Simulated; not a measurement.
**SiC (P6_3mc): converging the G0W0 gap**

How do accuracy and time trade against each other in G0W0 on SiC (P6_3mc)?

Method: G0W0 on r2SCAN, plane waves, PAW.

Most raw output is cut from this account.

**1. Starting point**

Symmetry: P6_3mc, No. 186, hexagonal system. Conventional cell: a = 3.079 Å, b = 3.079 Å, c = 20.146 Å, α = 90.00°, β = 90.00°, γ = 120.00°. Si has 4 C at 1.88 to 1.89 Å nearest. Nearest to Si lie 4 C at 1.88 to 1.89 Å. Nearest to C lie 4 Si at 1.88 to 1.89 Å. Nearest to C lie 4 Si at 1.88 to 1.89 Å. Farther neighbours are not listed.

Structure file:

```cif
data_structure
_symmetry_space_group_name_H-M 'P6_3mc'
_symmetry_Int_Tables_number 186
_cell_length_a 3.0790
_cell_length_b 3.0790
_cell_length_c 20.1460
_cell_angle_alpha 90.000
_cell_angle_beta 90.000
_cell_angle_gamma 120.000
_cell_volume 165.40
loop_
_atom_site_label
_atom_site_type_symbol
_atom_site_symmetry_multiplicity
_atom_site_Wyckoff_symbol
_atom_site_fract_x
_atom_site_fract_y
_atom_site_fract_z
_atom_site_occupancy
Si1 Si 2 b 0.33333 0.66667 0.25000 1
Si2 Si 2 b 0.33333 0.66667 0.62500 1
Si3 Si 2 a 0.00000 0.00000 0.00000 1
Si4 Si 2 b 0.33333 0.66667 0.87500 1
C1 C 2 b 0.33333 0.66667 0.96900 1
C2 C 2 a 0.00000 0.00000 0.09400 1
C3 C 2 b 0.33333 0.66667 0.34400 1
C4 C 2 b 0.33333 0.66667 0.71900 1
```

The cell and positions come from the Crystallography Open Database and are kept as given unless a step says otherwise. The default PAW set here is soft_2. Its files were made with PBE.

**2. 149 empty bands, screening to 54 eV**

G0W0 replaces the xc potential by the self-energy, built once from these orbitals. Only a window of levels is corrected, while the sums run over the empty bands that the input names.

input.yaml

```yaml
crystal:
  lattice:
    - [3.079, 0.0, 0.0]
    - [-1.5395, 2.6664922183, 0.0]
    - [0.0, 0.0, 20.146]
  atoms:
    - { symbol: Si, position: [0.3333333333, 0.6666666667, 0.25] }
    - { symbol: Si, position: [0.6666666667, 0.3333333333, 0.75] }
    - { symbol: Si, position: [0.3333333333, 0.6666666667, 0.625] }
    - { symbol: Si, position: [0.6666666667, 0.3333333333, 0.125] }
    - { symbol: Si, position: [0.0, 0.0, 0.0] }
    - { symbol: Si, position: [0.0, 0.0, 0.5] }
    - { symbol: Si, position: [0.3333333333, 0.6666666667, 0.875] }
    - { symbol: Si, position: [0.6666666667, 0.3333333333, 0.375] }
    - { symbol: C, position: [0.3333333333, 0.6666666667, 0.969] }
    - { symbol: C, position: [0.6666666667, 0.3333333333, 0.469] }
    - { symbol: C, position: [0.0, 0.0, 0.094] }
    - { symbol: C, position: [0.0, 0.0, 0.594] }
    - { symbol: C, position: [0.3333333333, 0.6666666667, 0.344] }
    - { symbol: C, position: [0.6666666667, 0.3333333333, 0.844] }
    - { symbol: C, position: [0.3333333333, 0.6666666667, 0.719] }
    - { symbol: C, position: [0.6666666667, 0.3333333333, 0.219] }
kpoints:
  mp_grid: { grid: [6, 6, 2] }
hamiltonian:
  xc: r2scan
scf:
  occupations: { method: fixed }
gw:
  n_empty_bands: 149
  ecut_chi: 54
  qp_bands: [v4, c4]
  qp_kpoints: band_edges
  screening: { model: contour_deformation }
```

Started as:

```console
$ dft run input.yaml --threads 3 --pin off --max-ram 92160MiB --backend cuda --events-out ev --progress --plain --runs-dir out --devices 1 --max-vram 13GiB  # rebuilt from the run's record
```

Run time: 39 s. Hardware: 1 × NVIDIA H100 80GB HBM3 (shared by 6 runs) with 3 threads of AMD EPYC 7R13 (Zen 3), shared host; peak memory 1.6 GiB; 44 s of CPU time.

This step gave:

```yaml
bands_summed: 181
rpa_eps_infinity_on_this_mesh_eigenvalues: 6.334, 6.491, 6.491
plane_waves_in_the_screening_matrix: 139
q_points_in_the_mesh: 72
g0w0_gap_on_the_mesh: 2.409 eV
k_of_the_valence_top: 0, 0, 0
k_of_the_conduction_bottom: 0, -0.5, 0
starting_gap_on_the_mesh: 2.136 eV
z_at_the_valence_top: 0.8101
z_at_the_conduction_bottom: 0.8308
least_direct_g0w0_gap_on_the_computed_points: 3.680 eV
```

The gap on the mesh goes from 2.14 eV to 2.41 eV, a correction of +0.27 eV. Between the two edge states, bare exchange in place of the xc potential would open the gap by 6.44 eV, and correlation takes back 6.16 eV.

**3. 421 empty bands, screening to 108 eV**

Bands and screening cutoff are moved together, since each hides the error of the other.

input.yaml: that of step 2 with these lines changed.

```diff
@@ -29,4 +29,4 @@
 gw:
-  n_empty_bands: 149
-  ecut_chi: 54
+  n_empty_bands: 421
+  ecut_chi: 108
   qp_bands: [v4, c4]
```

Run time: 57 s. Hardware: 1 × NVIDIA H100 80GB HBM3 (shared by 6 runs) with 3 threads; peak memory 2.3 GiB.

Numbers from this step:

* bands summed: 453
* RPA ε∞ on this mesh (eigenvalues): 6.164, 6.320, 6.320
* plane waves in the screening matrix: 437
* q-points in the mesh: 72
* G0W0 gap on the mesh: 2.668 eV
* k of the valence top: 0, 0, 0
* k of the conduction bottom: 0, -0.5, 0
* starting gap on the mesh: 2.136 eV
* Z at the valence top: 0.8032
* Z at the conduction bottom: 0.8273
* least direct G0W0 gap on the computed points: 3.894 eV

Against the run with 6×6×2 mesh, 149 empty bands, screening to 54 eV, the gap moves by +0.26 eV.

**4. 907 empty bands, screening to 180 eV**

input.yaml: that of step 3 with these lines changed.

```diff
@@ -29,4 +29,4 @@
 gw:
-  n_empty_bands: 421
-  ecut_chi: 108
+  n_empty_bands: 907
+  ecut_chi: 180.0
   qp_bands: [v4, c4]
```

Wall time 2.9 min (1 × NVIDIA H100 80GB HBM3 (shared by 6 runs) with 3 threads); peak memory 4.2 GiB.

This step gave:

| Item | Value |
| --- | --- |
| bands summed | 939 |
| RPA ε∞ on this mesh (eigenvalues) | 6.158, 6.313, 6.313 |
| plane waves in the screening matrix | 927 |
| G0W0 gap on the mesh | 2.814 eV |
| k of the valence top | 0, 0, 0 |
| k of the conduction bottom | 0, -0.5, 0 |
| starting gap on the mesh | 2.136 eV |
| least direct G0W0 gap on the computed points | 4.019 eV |

Against the run with 6×6×2 mesh, 421 empty bands, screening to 108 eV, the gap moves by +0.15 eV.

**5. Changing the k mesh: 6×6×1 mesh, 421 empty bands, screening to 108 eV**

A second mesh at equal bands and cutoff isolates the sampling error. Bands and cutoff differ from the step before, so it is read against an earlier run that matches them.

input.yaml: that of step 4 with these lines changed.

```diff
@@ -23,3 +23,3 @@
 kpoints:
-  mp_grid: { grid: [6, 6, 2] }
+  mp_grid: { grid: [6, 6, 1] }
 hamiltonian:
@@ -29,4 +29,4 @@
 gw:
-  n_empty_bands: 907
-  ecut_chi: 180.0
+  n_empty_bands: 421
+  ecut_chi: 108
   qp_bands: [v4, c4]
```

It took 22 s on 1 × NVIDIA H100 80GB HBM3 (shared by 6 runs) with 3 threads; peak memory 1.8 GiB.

Numbers from this step:

| Quantity | Value |
| --- | --- |
| bands summed | 453 |
| RPA ε∞ on this mesh (eigenvalues) | 6.197, 6.324, 6.324 |
| plane waves in the screening matrix | 437 |
| G0W0 gap on the mesh | 2.671 eV |
| k of the valence top | 0, 0, 0 |
| k of the conduction bottom | 0, -0.5, 0 |
| starting gap on the mesh | 2.136 eV |
| least direct G0W0 gap on the computed points | 3.894 eV |

Against the run with 6×6×2 mesh, 421 empty bands, screening to 108 eV, the gap moves by +0.004 eV.

**6. Changing the frequency model: 6×6×2 mesh, 907 empty bands, screening to 180 eV, plasmon pole**

A plasmon pole stands in for the full frequency dependence of the screening; this run shows what that costs in accuracy. Bands and cutoff differ from the step before, so it is read against an earlier run that matches them.

input.yaml: that of step 5 with these lines changed.

```diff
@@ -23,3 +23,3 @@
 kpoints:
-  mp_grid: { grid: [6, 6, 1] }
+  mp_grid: { grid: [6, 6, 2] }
 hamiltonian:
@@ -29,6 +29,6 @@
 gw:
-  n_empty_bands: 421
-  ecut_chi: 108
+  n_empty_bands: 907
+  ecut_chi: 180.0
   qp_bands: [v4, c4]
   qp_kpoints: band_edges
-  screening: { model: contour_deformation }
+  screening: { model: godby_needs }
```

It took 2.8 min on 1 × NVIDIA H100 80GB HBM3 (shared by 6 runs) with 3 threads; peak memory 8.8 GiB.

This step gave:

```yaml
bands_summed: 939
plasmon_pole_fit_frequency: 23.10 eV
rpa_eps_infinity_on_this_mesh_eigenvalues: 6.158, 6.313, 6.313
plane_waves_in_the_screening_matrix: 927
g0w0_gap_on_the_mesh: 2.745 eV
k_of_the_valence_top: 0, 0, 0
k_of_the_conduction_bottom: 0, -0.5, 0
starting_gap_on_the_mesh: 2.136 eV
least_direct_g0w0_gap_on_the_computed_points: 3.960 eV
```

Against the run with 6×6×2 mesh, 907 empty bands, screening to 180 eV, the gap moves by −0.07 eV.

**7. Changing the files and raising the bands: 6×6×2 mesh, 1344 empty bands, screening to 234 eV, hard PAW files**

Other atomic data (hard PAW) test the pseudisation: the cutoff goes from 500 to 820 eV, with the same valence electrons. Bands and screening cutoff change too, so the step is no clean test of the files.

input.yaml: that of step 6 with these lines changed.

```diff
@@ -26,2 +26,3 @@
   xc: r2scan
+  pseudopotentials: { kind: paw, source: dft }
 scf:
@@ -29,6 +30,6 @@
 gw:
-  n_empty_bands: 907
-  ecut_chi: 180.0
+  n_empty_bands: 1344
+  ecut_chi: 234.0
   qp_bands: [v4, c4]
   qp_kpoints: band_edges
-  screening: { model: godby_needs }
+  screening: { model: contour_deformation }
```

The job ended after 4.9 min (1 × NVIDIA H100 80GB HBM3 (shared by 6 runs) with 3 threads; peak memory 8.5 GiB).

This step gave:

```
bands summed                                 : 1376
RPA ε∞ on this mesh (eigenvalues)            : 6.150, 6.304, 6.304
plane waves in the screening matrix          : 1335
G0W0 gap on the mesh                         : 2.871 eV
k of the valence top                         : 0, 0, 0
k of the conduction bottom                   : 0, -0.5, 0
starting gap on the mesh                     : 2.142 eV
least direct G0W0 gap on the computed points : 4.099 eV
```

Against the run with 6×6×2 mesh, 907 empty bands, screening to 180 eV, the gap moves by +0.06 eV.

**8. Convergence and cost**

Times are wall times on 1 × NVIDIA H100 80GB HBM3 (shared by 6 runs) with 3 threads of AMD EPYC 7R13 (Zen 3), shared host, good to a factor of about two.

| mesh | files | frequency | bands summed | cutoff (eV) | start (eV) | G0W0 (eV) | time | host memory (GiB) |
| --- | --- | --- | --- | --- | --- | --- | --- | --- |
| 6×6×2 | default PAW | contour deformation | 181 | 54 | 2.136 | 2.409 | 39 s | 1.6 |
| 6×6×2 | default PAW | contour deformation | 453 | 108 | 2.136 | 2.668 | 57 s | 2.3 |
| 6×6×2 | default PAW | contour deformation | 939 | 180 | 2.136 | 2.814 | 2.9 min | 4.2 |
| 6×6×1 | default PAW | contour deformation | 453 | 108 | 2.136 | 2.671 | 22 s | 1.8 |
| 6×6×2 | default PAW | plasmon pole | 939 | 180 | 2.136 | 2.745 | 2.8 min | 8.8 |
| 6×6×2 | hard PAW | contour deformation | 1376 | 234 | 2.142 | 2.871 | 4.9 min | 8.5 |

How the two edges are built up, in eV (the quasiparticle level is the starting level plus Σx plus Σc less Vxc):

| run | edge | start | Σx | Σc | Vxc | Z | QP |
| --- | --- | --- | --- | --- | --- | --- | --- |
| 181 bands | valence top | 9.40 | -18.26 | 2.64 | -15.87 | 0.81 | 9.65 |
| 181 bands | conduction bottom | 11.54 | -7.25 | -3.52 | -11.29 | 0.83 | 12.06 |
| 453 bands | valence top | 9.40 | -18.26 | 2.09 | -15.87 | 0.80 | 9.10 |
| 453 bands | conduction bottom | 11.54 | -7.25 | -3.82 | -11.29 | 0.83 | 11.76 |
| 939 bands | valence top | 9.40 | -18.26 | 1.81 | -15.87 | 0.80 | 8.82 |
| 939 bands | conduction bottom | 11.54 | -7.25 | -3.95 | -11.29 | 0.83 | 11.63 |

**9. What came out**

| Item | Value |
| --- | --- |
| 181 bands, 54 eV | 2.409 eV |
| 453 bands, 108 eV | 2.668 eV |
| 939 bands, 180 eV | 2.814 eV |
| estimated limit in bands and cutoff | 2.95 eV |
| mesh and start | 6×6×2, r2SCAN |

In words: A line in one over the bands through the two highest rungs gives 2.95 eV, +0.14 eV from the top rung; the pair below gives 2.84 eV, so the estimate is still climbing. The rungs stand 0.54 eV (181 bands), 0.28 eV (453 bands) and 0.14 eV (939 bands) from it. From 181 to 939 bands the gap moves by +0.40 eV while the time grows 4.5-fold. Σc changes by −0.83 eV at the valence top and −0.43 eV at the conduction bottom, so both edges matter. On the 6×6×1 mesh in place of 6×6×2 the gap differs by +0.004 eV, of which −0.0001 eV is already in the start. The plasmon-pole model gives −0.07 eV against contour deformation, 10 % of the correction, and saved no time in this program. With hard PAW files and 1376 bands the gap is 2.87 eV; the line for the default PAW files gives 2.86 eV at that count, a difference of +0.01 eV that holds the line's own error too.

[Paths, hosts, dates, memory and timing lines, banners, echoed tables and standing remarks are left out of the program output.]

[Logs are printed without paths, hosts, clocks, repeated set-up lines and the standing remarks that a program may print on its own settings, such as how far it seeks lower states.]

[Runs of the session that timed out or met a known fault of the program may be left out.]

[Cells called generated may have been cut or substituted from an entry of the Crystallography Open Database or the Materials Project.]

[Hosts, paths, dates, database ids (printed as entryN), source tags and the programs' standing remarks are cut or masked in the printed files.]
